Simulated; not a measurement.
Entries from a set of simulations; values are calculated unless marked as measured.

### TiSi2(101) slab (72 atoms): support functions against a reference

The cell holds 72 atoms: 24 Ti and 48 Si. Its edges and angles: a = 8.236 Å, b = 9.768 Å, c = 24.411 Å, α = 90.0°, β = 90.0°, γ = 90.0°. It derives from TiSi2 (Fddd, COD entry). Fddd (COD entry) TiSi2 (cell 4.773, 8.236, 8.523, 90, 90, 90), (101) slab of 3 repeat layers, 1 x 1 surface cells, 14 A of vacuum; atoms within 3.5 A of the bottom held; every coordinate displaced by a Gaussian of 0.03 A. Vacuum lies along c.

* method: Kohn-Sham DFT, PBE, PAW (set soft_2), plane waves (and 3 further levels or steps)
* program: unnamed code
* settings of one run: cutoff 420 eV, 2×2×1 k-mesh, Fermi-Dirac occupations, smearing width 0.05 eV, threads 4, repeats 1×1×1, PAW set soft 2
* cost: 10 runs, 28 min in all on 4 threads of Arm Neoverse V2, shared host (the runs of this entry)
* notes: The database entry behind the starting cell is an old determination (1939). The program’s warnings: slots ram shed and xc potential rough in thin density. 35 levels are partly filled, by over 2 % (on the run’s k-points): at this level the cell shows no clear gap. Levels of broken or missing bonds inside a gap of the host would look the same. The geometry was built by rule, was displaced at random and isn’t relaxed at this level: its force components are 0.42 eV/Å r.m.s. Beside vacuum, support functions can miss their usual error bounds without a warning.
* free energy per atom: -1257.3671 eV/atom
* r.m.s. force component: 0.415 eV/Å
* potential in mid-vacuum, over the Fermi level: 4.208 eV
* wall time of the 10 DFT runs: 28 min

Against plane waves at 420 eV, the forces differ by 0.30 meV/Å (0.072 %) with support functions medium, and by 0.20 meV/Å in the closest run (support functions high). Differences between support functions and plane waves include what basis error the plane-wave run still has.

[Hosts, paths, dates, database ids (printed as entryN), source tags and the programs' standing remarks are cut or masked in the printed files.]
